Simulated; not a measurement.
## AcClO (P4/nmm): V_O, q = −1

One charge state (−1) of a vacancy in AcClO (P4/nmm), run in a cell of 48 host atoms with 1 O taken out.

Calculated with an electronic-structure code; plane-wave PAW DFT, PBEsol and HSE06; relaxation and single points of a defect supercell at fixed charge in a uniform background.

This is a report of a sequence of runs, with most program output left out.

### 1. The starting structure

The cell holds 47 atoms: 16 Ac, 16 Cl and 15 O. Cell: a = 8.418 Å, b = 8.418 Å, c = 14.076 Å, α = 90.0°, β = 90.0°, γ = 90.0°. It derives from AcClO (space group P4/nmm). Nearest the centre at fractional (0.500, 0.500, 0.500): Ac25 at 2.45 Å, Ac37 at 2.45 Å, Ac44 at 2.45 Å, Ac20 at 2.45 Å, O36 at 2.98 Å, O47 at 2.98 Å, O12 at 2.98 Å, O24 at 2.98 Å. The cell carries charge −1.

Coordinates:

```xyz
47
Lattice="8.4178 0.0000 0.0000 0.0000 8.4178 0.0000 0.0000 0.0000 14.0759" Properties=species:S:1:pos:R:3 pbc="T T T"
Ac    0.0000    2.1044    5.7742
Ac    2.1044    0.0000    1.2638
Cl    2.1044    0.0000    4.4442
Cl    0.0000    2.1044    2.5938
O     0.0000    0.0000    0.0000
O     2.1044    2.1044    0.0000
Ac    0.0000    2.1044   12.8121
Ac    2.1044    0.0000    8.3017
Cl    2.1044    0.0000   11.4822
Cl    0.0000    2.1044    9.6317
O     0.0000    0.0000    7.0380
O     2.1044    2.1044    7.0380
Ac    0.0000    6.3133    5.7742
Ac    2.1044    4.2089    1.2638
Cl    2.1044    4.2089    4.4442
Cl    0.0000    6.3133    2.5938
O     0.0000    4.2089    0.0000
O     2.1044    6.3133    0.0000
Ac    0.0000    6.3133   12.8121
Ac    2.1044    4.2089    8.3017
Cl    2.1044    4.2089   11.4822
Cl    0.0000    6.3133    9.6317
O     0.0000    4.2089    7.0380
O     2.1044    6.3133    7.0380
Ac    4.2089    2.1044    5.7742
Ac    6.3133    0.0000    1.2638
Cl    6.3133    0.0000    4.4442
Cl    4.2089    2.1044    2.5938
O     4.2089    0.0000    0.0000
O     6.3133    2.1044    0.0000
Ac    4.2089    2.1044   12.8121
Ac    6.3133    0.0000    8.3017
Cl    6.3133    0.0000   11.4822
Cl    4.2089    2.1044    9.6317
O     4.2089    0.0000    7.0380
O     6.3133    2.1044    7.0380
Ac    4.2089    6.3133    5.7742
Ac    6.3133    4.2089    1.2638
Cl    6.3133    4.2089    4.4442
Cl    4.2089    6.3133    2.5938
O     4.2089    4.2089    0.0000
O     6.3133    6.3133    0.0000
Ac    4.2089    6.3133   12.8121
Ac    6.3133    4.2089    8.3017
Cl    6.3133    4.2089   11.4822
Cl    4.2089    6.3133    9.6317
O     6.3133    6.3133    7.0380
```

The host's dielectric constants go in as inputs: (4.22, 4.22, 4.09) for the electrons alone, (15.22, 15.22, 10.58) with the ions, computed on the host (DFPT, PBEsol).

The cell's shortest repeat is 8.4 Å.

The total moment is held at 1 μB.

### 2. Geometry, PBEsol

Each atom starts 0.05 Å or so off its site in a random direction: a symmetric start keeps its symmetry, and would miss off-centre moves and Jahn–Teller distortions. Forces are taken at one point at (¼, ¼, ¼). The cell holds 1 electron more than the neutral one, with a uniform background that keeps it neutral on the whole. The electron count is odd, so at least one spin is unpaired; this run locks the moment at 1 μB.

Input file qm1_M1.relax/input.yaml:

```yaml
crystal:
  lattice:
    - [4.20889852, 0.0, 0.0]
    - [0.0, 4.20889852, 0.0]
    - [0.0, 0.0, 7.03795424]
  atoms:
    - { symbol: Ac, position: [0.0, 0.5, 0.820434] }
    - { symbol: Ac, position: [0.5, 0.0, 0.179566] }
    - { symbol: Cl, position: [0.5, 0.0, 0.631462] }
    - { symbol: Cl, position: [0.0, 0.5, 0.368538] }
    - { symbol: O, position: [0.0, 0.0, 0.0] }
    - { symbol: O, position: [0.5, 0.5, 0.0] }
  supercell: [2, 2, 2]
  defects: [{ vacancy: 46 }]
total_charge: -1
basis:
  ecutwfc: 420
  xc_grid: 2
hamiltonian:
  xc: pbesol
  pseudopotentials:
    kind: paw
    paw: { Cl: "soft_1/Cl.paw", O: "soft_1/O.paw" }
    xc_functional: pbe
kpoints:
  mp_grid: { grid: [1, 1, 1], shift: [0.25, 0.25, 0.25] }
magnetization:
  spin_polarized: true
  initial_magnetization: 1
  spin_locking: { lock_magnetization: hard }
scf:
  occupations: { method: fixed }
  max_iter: 80
output:
  forces: true
  charged_corrections:
    epsilon: [4.22, 4.22, 4.09]
    static_epsilon: [15.22, 15.22, 10.58]
    defect_position: [0.5, 0.5, 0.5]
relax:
  f_tol: 0.02
  max_steps: 60
  random_displacement: { amplitude: 0.05, seed: 855 }
checkpoint:
  write: "../qm1_M1.relax.run"
  compress: false
  write_wavefunctions: true
  write_every: 100000
```

Launch:

```
$ dft run input.yaml --threads 4 --pin off --max-ram 17899MiB --backend cpu --events-out ev --progress --plain --runs-dir out
```

Wall time 3.9 min (4 threads of Arm Neoverse V1, shared host); peak memory 4.2 GiB; 15 min of CPU time.

The steps of the relaxation:

| step | energy less that of the first step (eV) | largest force component (eV/Å) |
| --- | --- | --- |
| 1 | 0.0000 | 1.2988 |
| 2 | -0.1477 | 1.2014 |
| 3 | -0.5143 | 0.0429 |
| 4 | -0.5143 | 0.0437 |
| 5 | -0.5161 | 0.0274 |
| 6 | -0.5164 | 0.0173 |

The atoms that moved most (Å, from the sites as typed, ahead of the random displacement, the mean shift of all atoms taken out):

| atom | dx | dy | dz | length |
| --- | --- | --- | --- | --- |
| Ac44 | 0.046 | -0.002 | 0.042 | 0.063 |
| Ac25 | 0.002 | -0.045 | -0.040 | 0.060 |
| Ac37 | 0.000 | 0.043 | -0.038 | 0.057 |
| Ac20 | -0.041 | 0.002 | 0.040 | 0.057 |
| Cl22 | 0.002 | 0.047 | -0.005 | 0.047 |
| Cl27 | 0.046 | 0.007 | 0.001 | 0.047 |
| Cl10 | -0.006 | -0.046 | -0.001 | 0.047 |
| Cl3 | -0.046 | -0.002 | 0.005 | 0.046 |

The largest force component ends at 0.0173 eV/Å, within the tolerance of 0.02 eV/Å. The energy fell by 0.52 eV, counted from the randomly displaced start.

Neighbours of the ideal centre at the end:

| atom | distance (Å) |
| --- | --- |
| Ac37 | 2.508 |
| Ac20 | 2.510 |
| Ac25 | 2.515 |
| Ac44 | 2.519 |
| O24 | 2.951 |
| O47 | 2.959 |
| O12 | 2.959 |
| O36 | 2.962 |

### 3. Levels and charges at this geometry

The relaxed structure is kept and the sampling changed to a 2×2×2 shifted mesh. This run also reports how far each state near the gap is spread, and the spin density at the nuclei.

The sampling is now a 2×2×2 shifted mesh.

Input file qm1_M1.semi/input.yaml:

```yaml
crystal:
  checkpoint: "../qm1_M1.relax.run"
  host: checkpoint
total_charge: -1
basis:
  ecutwfc: 420
  xc_grid: 2
hamiltonian:
  xc: pbesol
  pseudopotentials:
    kind: paw
    paw: { Cl: "soft_1/Cl.paw", O: "soft_1/O.paw" }
    xc_functional: pbe
kpoints:
  mp_grid: { grid: [2, 2, 2], shift: [0.5, 0.5, 0.5] }
magnetization:
  spin_polarized: true
  initial_magnetization: 1
  spin_locking: { lock_magnetization: hard }
scf:
  occupations: { method: fixed }
  max_iter: 80
output:
  forces: true
  charged_corrections:
    epsilon: [4.22, 4.22, 4.09]
    static_epsilon: [15.22, 15.22, 10.58]
    defect_position: [0.5, 0.5, 0.5]
  eigenvalues: true
  eigenstates: { localisation: true }
  populations: true
  efg: {}
  write_density: true
  write_potential: true
  volumetric_format: npy
checkpoint:
  read: "../qm1_M1.relax.run"
  write: "../qm1_M1.semi.run"
  compress: false
  write_wavefunctions: false
  write_every: 100000
```

Run time: 4.9 min. Hardware: 4 threads; peak memory 6.7 GiB.

Under PBEsol at a 2×2×2 shifted mesh the largest force component on this structure is 0.06 eV/Å.

States next to the filling edge at the first k-point, on the run's own zero (eigenstates.tsv). The participation number counts the atoms that a state is spread over, of 47; bands count from 0.

| spin | band | energy (eV) | occupation | participation | largest share on | share |
| --- | --- | --- | --- | --- | --- | --- |
| down | 263 | 9.154 | 1.00 | 20.7 | O5 | 0.09 |
| down | 264 | 9.163 | 1.00 | 19.9 | O18 | 0.11 |
| down | 265 | 9.174 | 1.00 | 12.0 | O47 | 0.14 |
| down | 266 | 9.288 | 1.00 | 13.2 | O41 | 0.11 |
| down | 267 | 9.301 | 1.00 | 10.2 | O6 | 0.12 |
| down | 268 | 12.795 | 1.00 | 8.6 | Ac20 | 0.17 |
| down | 269 | 14.134 | 0.00 | 40.6 | Ac44 | 0.04 |
| down | 270 | 14.373 | 0.00 | 26.0 | Ac37 | 0.08 |
| down | 271 | 14.704 | 0.00 | 28.6 | Ac25 | 0.08 |
| down | 272 | 14.785 | 0.00 | 26.6 | Ac37 | 0.08 |
| down | 273 | 14.792 | 0.00 | 23.0 | Ac44 | 0.09 |
| up | 264 | 9.161 | 1.00 | 19.9 | O18 | 0.11 |
| up | 265 | 9.171 | 1.00 | 12.1 | O47 | 0.14 |
| up | 266 | 9.285 | 1.00 | 13.2 | O41 | 0.11 |
| up | 267 | 9.298 | 1.00 | 10.2 | O6 | 0.12 |
| up | 268 | 12.746 | 1.00 | 8.6 | Ac20 | 0.17 |
| up | 269 | 14.012 | 1.00 | 40.2 | Ac44 | 0.03 |
| up | 270 | 14.287 | 0.00 | 28.5 | Ac37 | 0.08 |
| up | 271 | 14.629 | 0.00 | 26.8 | Ac25 | 0.09 |
| up | 272 | 14.729 | 0.00 | 27.7 | Ac25 | 0.07 |
| up | 273 | 14.745 | 0.00 | 22.7 | Ac44 | 0.09 |
| up | 274 | 14.942 | 0.00 | 35.5 | Ac43 | 0.04 |

Under PBEsol at the first k-point of a 2×2×2 shifted mesh, the highest filled state is spin up, spread over 40 of 47 atoms, and the lowest empty one, 0.12 eV above it, is spin down, spread over 41 of 47 atoms.

Löwdin populations of the atoms near the centre, and their excess over far atoms of the same element, which can also hold differences between inequivalent host sites (the log counts sites from 0):

| atom | distance from the centre (Å) | electrons | excess |
| --- | --- | --- | --- |
| Ac37 | 2.51 | 20.637 | 0.117 |
| Ac20 | 2.51 | 20.638 | 0.118 |
| Ac25 | 2.52 | 20.636 | 0.116 |
| Ac44 | 2.52 | 20.637 | 0.116 |
| O24 | 2.95 | 6.400 | 0.002 |
| O47 | 2.96 | 6.401 | 0.002 |
| O12 | 2.96 | 6.401 | 0.002 |
| O36 | 2.96 | 6.402 | 0.004 |

The largest moments in the atoms' spheres: Ac19 0.01, Ac7 0.01, Ac43 0.01, Ac2 0.01, Ac31 0.01, Ac26 0.01 μB.

Isotropic hyperfine couplings from the contact spin densities (Fermi contact term with core polarisation, no dipolar part), the largest:

| atom | isotope | distance from the centre (Å) | contact spin density (e/Å³) | A (MHz) |
| --- | --- | --- | --- | --- |
| Ac25 | 227Ac | 2.52 | 1.21 | 105.0 |
| Ac37 | 227Ac | 2.51 | 1.21 | 104.4 |
| Ac20 | 227Ac | 2.51 | 1.18 | 102.5 |
| Ac44 | 227Ac | 2.52 | 1.18 | 102.4 |
| Ac19 | 227Ac | 7.44 | -0.177 | -15.3 |
| Ac7 | 227Ac | 7.44 | -0.176 | -15.2 |
| Ac2 | 227Ac | 7.44 | -0.175 | -15.1 |
| Ac26 | 227Ac | 7.44 | -0.174 | -15.1 |
| O18 | 17O | 7.64 | 0.109 | -9.8 |
| O30 | 17O | 7.64 | 0.109 | -9.8 |

Spin density in the ac plane at fractional y = 0.500, through the centre, with atoms of Ac and Cl and O within 0.45 Å of it.

Ten even steps from '0' (-2.42 × 1e-3 e/Å³) to '9' (6.84 × 1e-3 e/Å³), each cell a mean:
```
012222222221012222222221
333222222233333222222333
764322222456764322223457
876431123567875431123567
665432234556665432234556
544322223445544322223344
443322223344444322222344
544332234455555443223445
555543269755556884235555
444445556544445655564444
332234333444444334342223
432222334555555443222223
432222334455555443222223
332222233344444333222223
443322222334443322222344
554432223344544322223455
544432223444544432223445
444322223344444322223344
544322223345554322223345
665432224566666432224566
788972249988889973248988
667865566876668865566876
233234352332233234252332
022222222221022222222221
```
Columns run along a (8.4 Å), rows up along c (14.1 Å). Atoms in or near the plane, at fractional coordinates: Ac at (0.25, 0.09), Cl at (0.25, 0.32), O at (0.00, 0.00), Ac at (0.25, 0.59), Cl at (0.25, 0.82), O at (0.00, 0.50), Ac at (0.75, 0.09), Cl at (0.75, 0.32), O at (0.50, 0.00), Ac at (0.76, 0.59), Cl at (0.75, 0.82).

Valence density in the ac plane at fractional y = 0.500, through the centre, with atoms of Ac and Cl and O within 0.45 Å of it. It is the smooth field of the valence electrons, not physical close to the nuclei.

Ten steps, logarithmic in the rise over the least value, from '_' (0 e/Å³) to '@' (14 e/Å³), each cell a mean:
```
##**--::::..__::::::==**##**--::::..__::::--==**
----::::..::::....::::------::::..::::....::::--
::::::::--------::::::::::..::::--------::::::::
....::--==++++++==::::......::--==++++++==--::..
....::--++++==++==--::......::--++++==++==--::..
....::::====++==--::........::::====++==--::....
......::::::::::::............::::::::::::......
....::::::------::::..........::::------::::....
..::::--++####**==::::......::--++####**==--::..
::::--++##@@@@%%++--::..::::::==##@@@@%%**--::..
====--==**%%%%##==--::::::::::--++##%%##++----==
%%**==----====--::::::::::::::::----==------++##
##**==::::::::::::::::::::::::::::::::::::--==**
----::::::::::::::::::::::::::::::::::::::::::--
::::::::--------::::::..::..::::--------::::::::
....::--==++++++==--::......::--++++++++==::::..
....::--++++==++==--::......::==++++++++==--::..
....::::--======--::........::--========--::....
........::::--::::............::::::--::::......
......::::--::--::::..........::::--::--::::....
....::--++####**==--::......::--++####**==--::..
::::--==##@@@@%%**--::::::::--==##@@@@%%++--::..
====--==**%%%%##++----======--==**%%%%##++----==
%%**==----====------++##%%**==----====------++##
```
Columns run along a (8.4 Å), rows up along c (14.1 Å). Atoms in or near the plane, at fractional coordinates: Ac at (0.25, 0.09), Cl at (0.25, 0.32), O at (0.00, 0.00), Ac at (0.25, 0.59), Cl at (0.25, 0.82), O at (0.00, 0.50), Ac at (0.75, 0.09), Cl at (0.75, 0.32), O at (0.50, 0.00), Ac at (0.76, 0.59), Cl at (0.75, 0.82).

Electrostatic potential energy in the ac plane at fractional y = 0.500, through the centre, with atoms of Ac and Cl and O within 0.45 Å of it. With pseudopotentials it is smooth inside the atoms' cores, unlike the true potential.

Values in eV, 13 rows by 16 columns, each cell a mean:
```
 -4  10  14  13  12  14  14   0  -4  10  14  13  12  14  14   0
 14  14  11  -1  -4   8  14  14  14  14  11  -1  -4   7  14  14
 15  14   3 -25 -27  -8  13  15  15  14   3 -24 -28  -9  13  15
 15  14  13   9   8  12  14  15  15  14  13   9   8  11  14  15
 13   9  -7 -41 -42 -16   7  13  14  10  -3 -37 -43 -21   5  12
  8   7 -25 -55 -44 -41   4  14  14  10 -16 -57 -38 -51   1   8
-25   2  10   4   4   9  14  15  15  15  11   5   3   8  10 -17
 12  14  14  13  12  14  15  15  14  15  14  13  12  14  14  13
 14  14   6 -21 -26  -9  12  14  14  14   2 -22 -25  -4  13  14
 15  15  11  -4  -8   4  14  15  15  15   9  -5  -8   6  14  15
 14  13   9   2   0   6  12  14  14  13   9   2   0   6  12  14
 13   7 -21 -61 -42 -50   2  12  13   8 -23 -61 -43 -47   2  12
-14   4  -1 -33 -37 -13   7  -8 -14   4  -2 -33 -37 -12   6  -8
```
Columns run along a (8.4 Å; values clipped at the 3rd and 97th percentile), rows up along c (14.1 Å). Atoms in or near the plane, at fractional coordinates: Ac at (0.25, 0.09), Cl at (0.25, 0.32), O at (0.00, 0.00), Ac at (0.25, 0.59), Cl at (0.25, 0.82), O at (0.00, 0.50), Ac at (0.75, 0.09), Cl at (0.75, 0.32), O at (0.50, 0.00), Ac at (0.76, 0.59), Cl at (0.75, 0.82).

### 4. Single point, HSE06

Exact exchange opens the gap and lessens the self-interaction that spreads bound carriers; this run is a single point, since a relaxation would cost many times more. This run also reports how far each state near the gap is spread, and the spin density at the nuclei.

The sampling is now one point at (¼, ¼, ¼).

qm1_M1.hyb/input.yaml, as its differences from qm1_M1.semi/input.yaml of step 3:

```diff
@@ -8,3 +8,3 @@
 hamiltonian:
-  xc: pbesol
+  xc: hse06
   pseudopotentials:
@@ -12,5 +12,4 @@
     paw: { Cl: "soft_1/Cl.paw", O: "soft_1/O.paw" }
-    xc_functional: pbe
 kpoints:
-  mp_grid: { grid: [2, 2, 2], shift: [0.5, 0.5, 0.5] }
+  mp_grid: { grid: [1, 1, 1], shift: [0.25, 0.25, 0.25] }
 magnetization:
@@ -37,3 +36,3 @@
   read: "../qm1_M1.relax.run"
-  write: "../qm1_M1.semi.run"
+  write: "../qm1_M1.hyb.run"
   compress: false
```

Run time: 40 min. Hardware: 4 threads; peak memory 10 GiB.

Under HSE06 at one point at (¼, ¼, ¼) the largest force component on this structure is 0.12 eV/Å, so it isn't at rest in these settings.

Under HSE06 at one point at (¼, ¼, ¼), the highest filled state is spin up, spread over 40 of 47 atoms, and the lowest empty one, 0.34 eV above it, is spin down, spread over 41 of 47 atoms.

The largest moments in the atoms' spheres: Ac19 0.01, Ac43 0.01, Ac7 0.01, Ac2 0.01, Ac31 0.01, Ac14 0.01 μB.

Contact couplings A = (2/3) μ0 ge μB gN μN ρs / (2S h), for each element's most abundant magnetic isotope:

| atom | isotope | distance from the centre (Å) | contact spin density (e/Å³) | A (MHz) |
| --- | --- | --- | --- | --- |
| Ac25 | 227Ac | 2.52 | 1.34 | 115.8 |
| Ac44 | 227Ac | 2.52 | 1.28 | 110.4 |
| Ac7 | 227Ac | 7.44 | -0.339 | -29.4 |
| Ac26 | 227Ac | 7.44 | -0.332 | -28.7 |
| Ac19 | 227Ac | 7.44 | -0.317 | -27.4 |

Spin density in the ac plane at fractional y = 0.500, through the centre, with atoms of Ac and Cl and O within 0.45 Å of it.

Ten even steps from '_' (-3.30 × 1e-3 e/Å³) to '@' (7.26 × 1e-3 e/Å³), each cell a mean:
```
__::------------------..__::----------------::..
====------------------======------------------==
##**++==--::::::--==++####**++==--::::::--==++##
%%##**++--::::::==++**##%%##**++==::::::==++**##
****++++==--::--==++**********++==--::--==++****
++++====--::::----====++++++====--::::::--==++++
++====------------====++++++==------------==++++
**++==--::------====++++++++++====--::--++**##**
**++====------++##**++++****##%%**==::==%%@@@@##
==============++++++==++++**%%%%++++++++++##**++
--------------==::::--====++**++--==--==--------
**==--------------------==++++++==--------------
++--------------==================------------++
----------------====++++++====------------------
++====----::::----==++**++==--------::------====
++++++==--::::::--==++++++++======--::--====++++
++++++==--::::::--==++++++++======--------====++
++++====----::----======++====----::--------====
++++++==----------==++++++++==--------------==++
####**++==--::--==++**####****++--::::--==++****
%%%%@@@@##--::==%%@@%%%%%%%%@@@@##--::==%%@@%%%%
****####++++++++**%%##****##%%%%**++++++##%%##**
::--------==--==--------::--------==--++--------
__--------------------..__--------------------..
```
Columns run along a (8.4 Å), rows up along c (14.1 Å). Atoms in or near the plane, at fractional coordinates: Ac at (0.25, 0.09), Cl at (0.25, 0.32), O at (0.00, 0.00), Ac at (0.25, 0.59), Cl at (0.25, 0.82), O at (0.00, 0.50), Ac at (0.75, 0.09), Cl at (0.75, 0.32), O at (0.50, 0.00), Ac at (0.76, 0.59), Cl at (0.75, 0.82).

### 5. Outcome

```yaml
charge: −1
total_moment: 1.00 μB, locked in the input
energy_gained_in_the_first_finished_relaxation_of_this_state_as_set_up: 0.52 eV, from the randomly displaced start
largest_displacement_from_the_ideal_sites_pbesol: 0.06 Å
atoms_nearest_to_the_centre_pbesol: Ac 2.51, Ac 2.51, Ac 2.52, Ac 2.52, O 2.95, O 2.96, O 2.96, O 2.96 Å
highest_filled_state_at_the_first_k_point_pbesol_2x2x2_shifted_mesh: spin up, spread over 40 of 47 atoms
lowest_empty_state_at_the_first_k_point_pbesol_2x2x2_shifted_mesh: 0.12 eV above it, spin down, spread over 41 of 47 atoms
largest_moment_in_an_atom_s_sphere_pbesol_2x2x2_shifted_mesh: 0.01 μB on Ac19, 7.4 Å from the centre; 7 or more others come within a tenth of that
highest_filled_state_at_the_first_k_point_hse06_one_point_at: spin up, spread over 40 of 47 atoms
lowest_empty_state_at_the_first_k_point_hse06_one_point_at: 0.34 eV above it, spin down, spread over 41 of 47 atoms
largest_moment_in_an_atom_s_sphere_hse06_one_point_at: 0.01 μB on Ac19, 7.4 Å from the centre; 7 or more others come within a tenth of that
```

**Reading.** At charge −1 the cell relaxes by 0.52 eV from its start (a figure that depends in part on that start) in its first finished relaxation; after the last one (PBEsol) atoms stand up to 0.06 Å from the ideal sites; at the first k-point (PBEsol, 2×2×2 shifted mesh) the highest filled state is spread over 40 of 47 atoms and the lowest empty one lies 0.12 eV above it. The energy fell by 0.516 eV from the randomly displaced start; against the sites as typed, Ac44 ends farthest off, by 0.06 Å, once the mean shift is taken out. Under PBEsol at a 2×2×2 shifted mesh, the place-levels run that reads this state adds a band-filling term of -0.60 eV, which it does where it finds carriers beyond a band edge of the host. Under PBEsol the spin or a carrier reads as spread out; as far as it is, those hyperfine couplings shrink as the cell grows and aren't those of a centre alone. Under HSE06 the spin or a carrier reads as spread out; as far as it is, those hyperfine couplings shrink as the cell grows and aren't those of a centre alone. Keep in mind (PBEsol results): the images are only 8.4 Å apart; PBEsol makes the gap too small and tends to spread out bound carriers; spin–orbit coupling, which can matter with heavy atoms, is left out.

[Logs are printed without paths, hosts, clocks, repeated set-up lines and the standing remarks that a program may print on its own settings, such as how far it seeks lower states.]

[Hosts, paths, dates, database ids (printed as entryN), source tags and the programs' standing remarks are cut or masked in the printed files.]

[A defect's name tells the site on which it was built; relaxed atoms can leave that site.]

[For some hosts the program warned that the k-mesh of the response run may be too coarse for force constants and the static dielectric constant; such warnings are not shown here.]
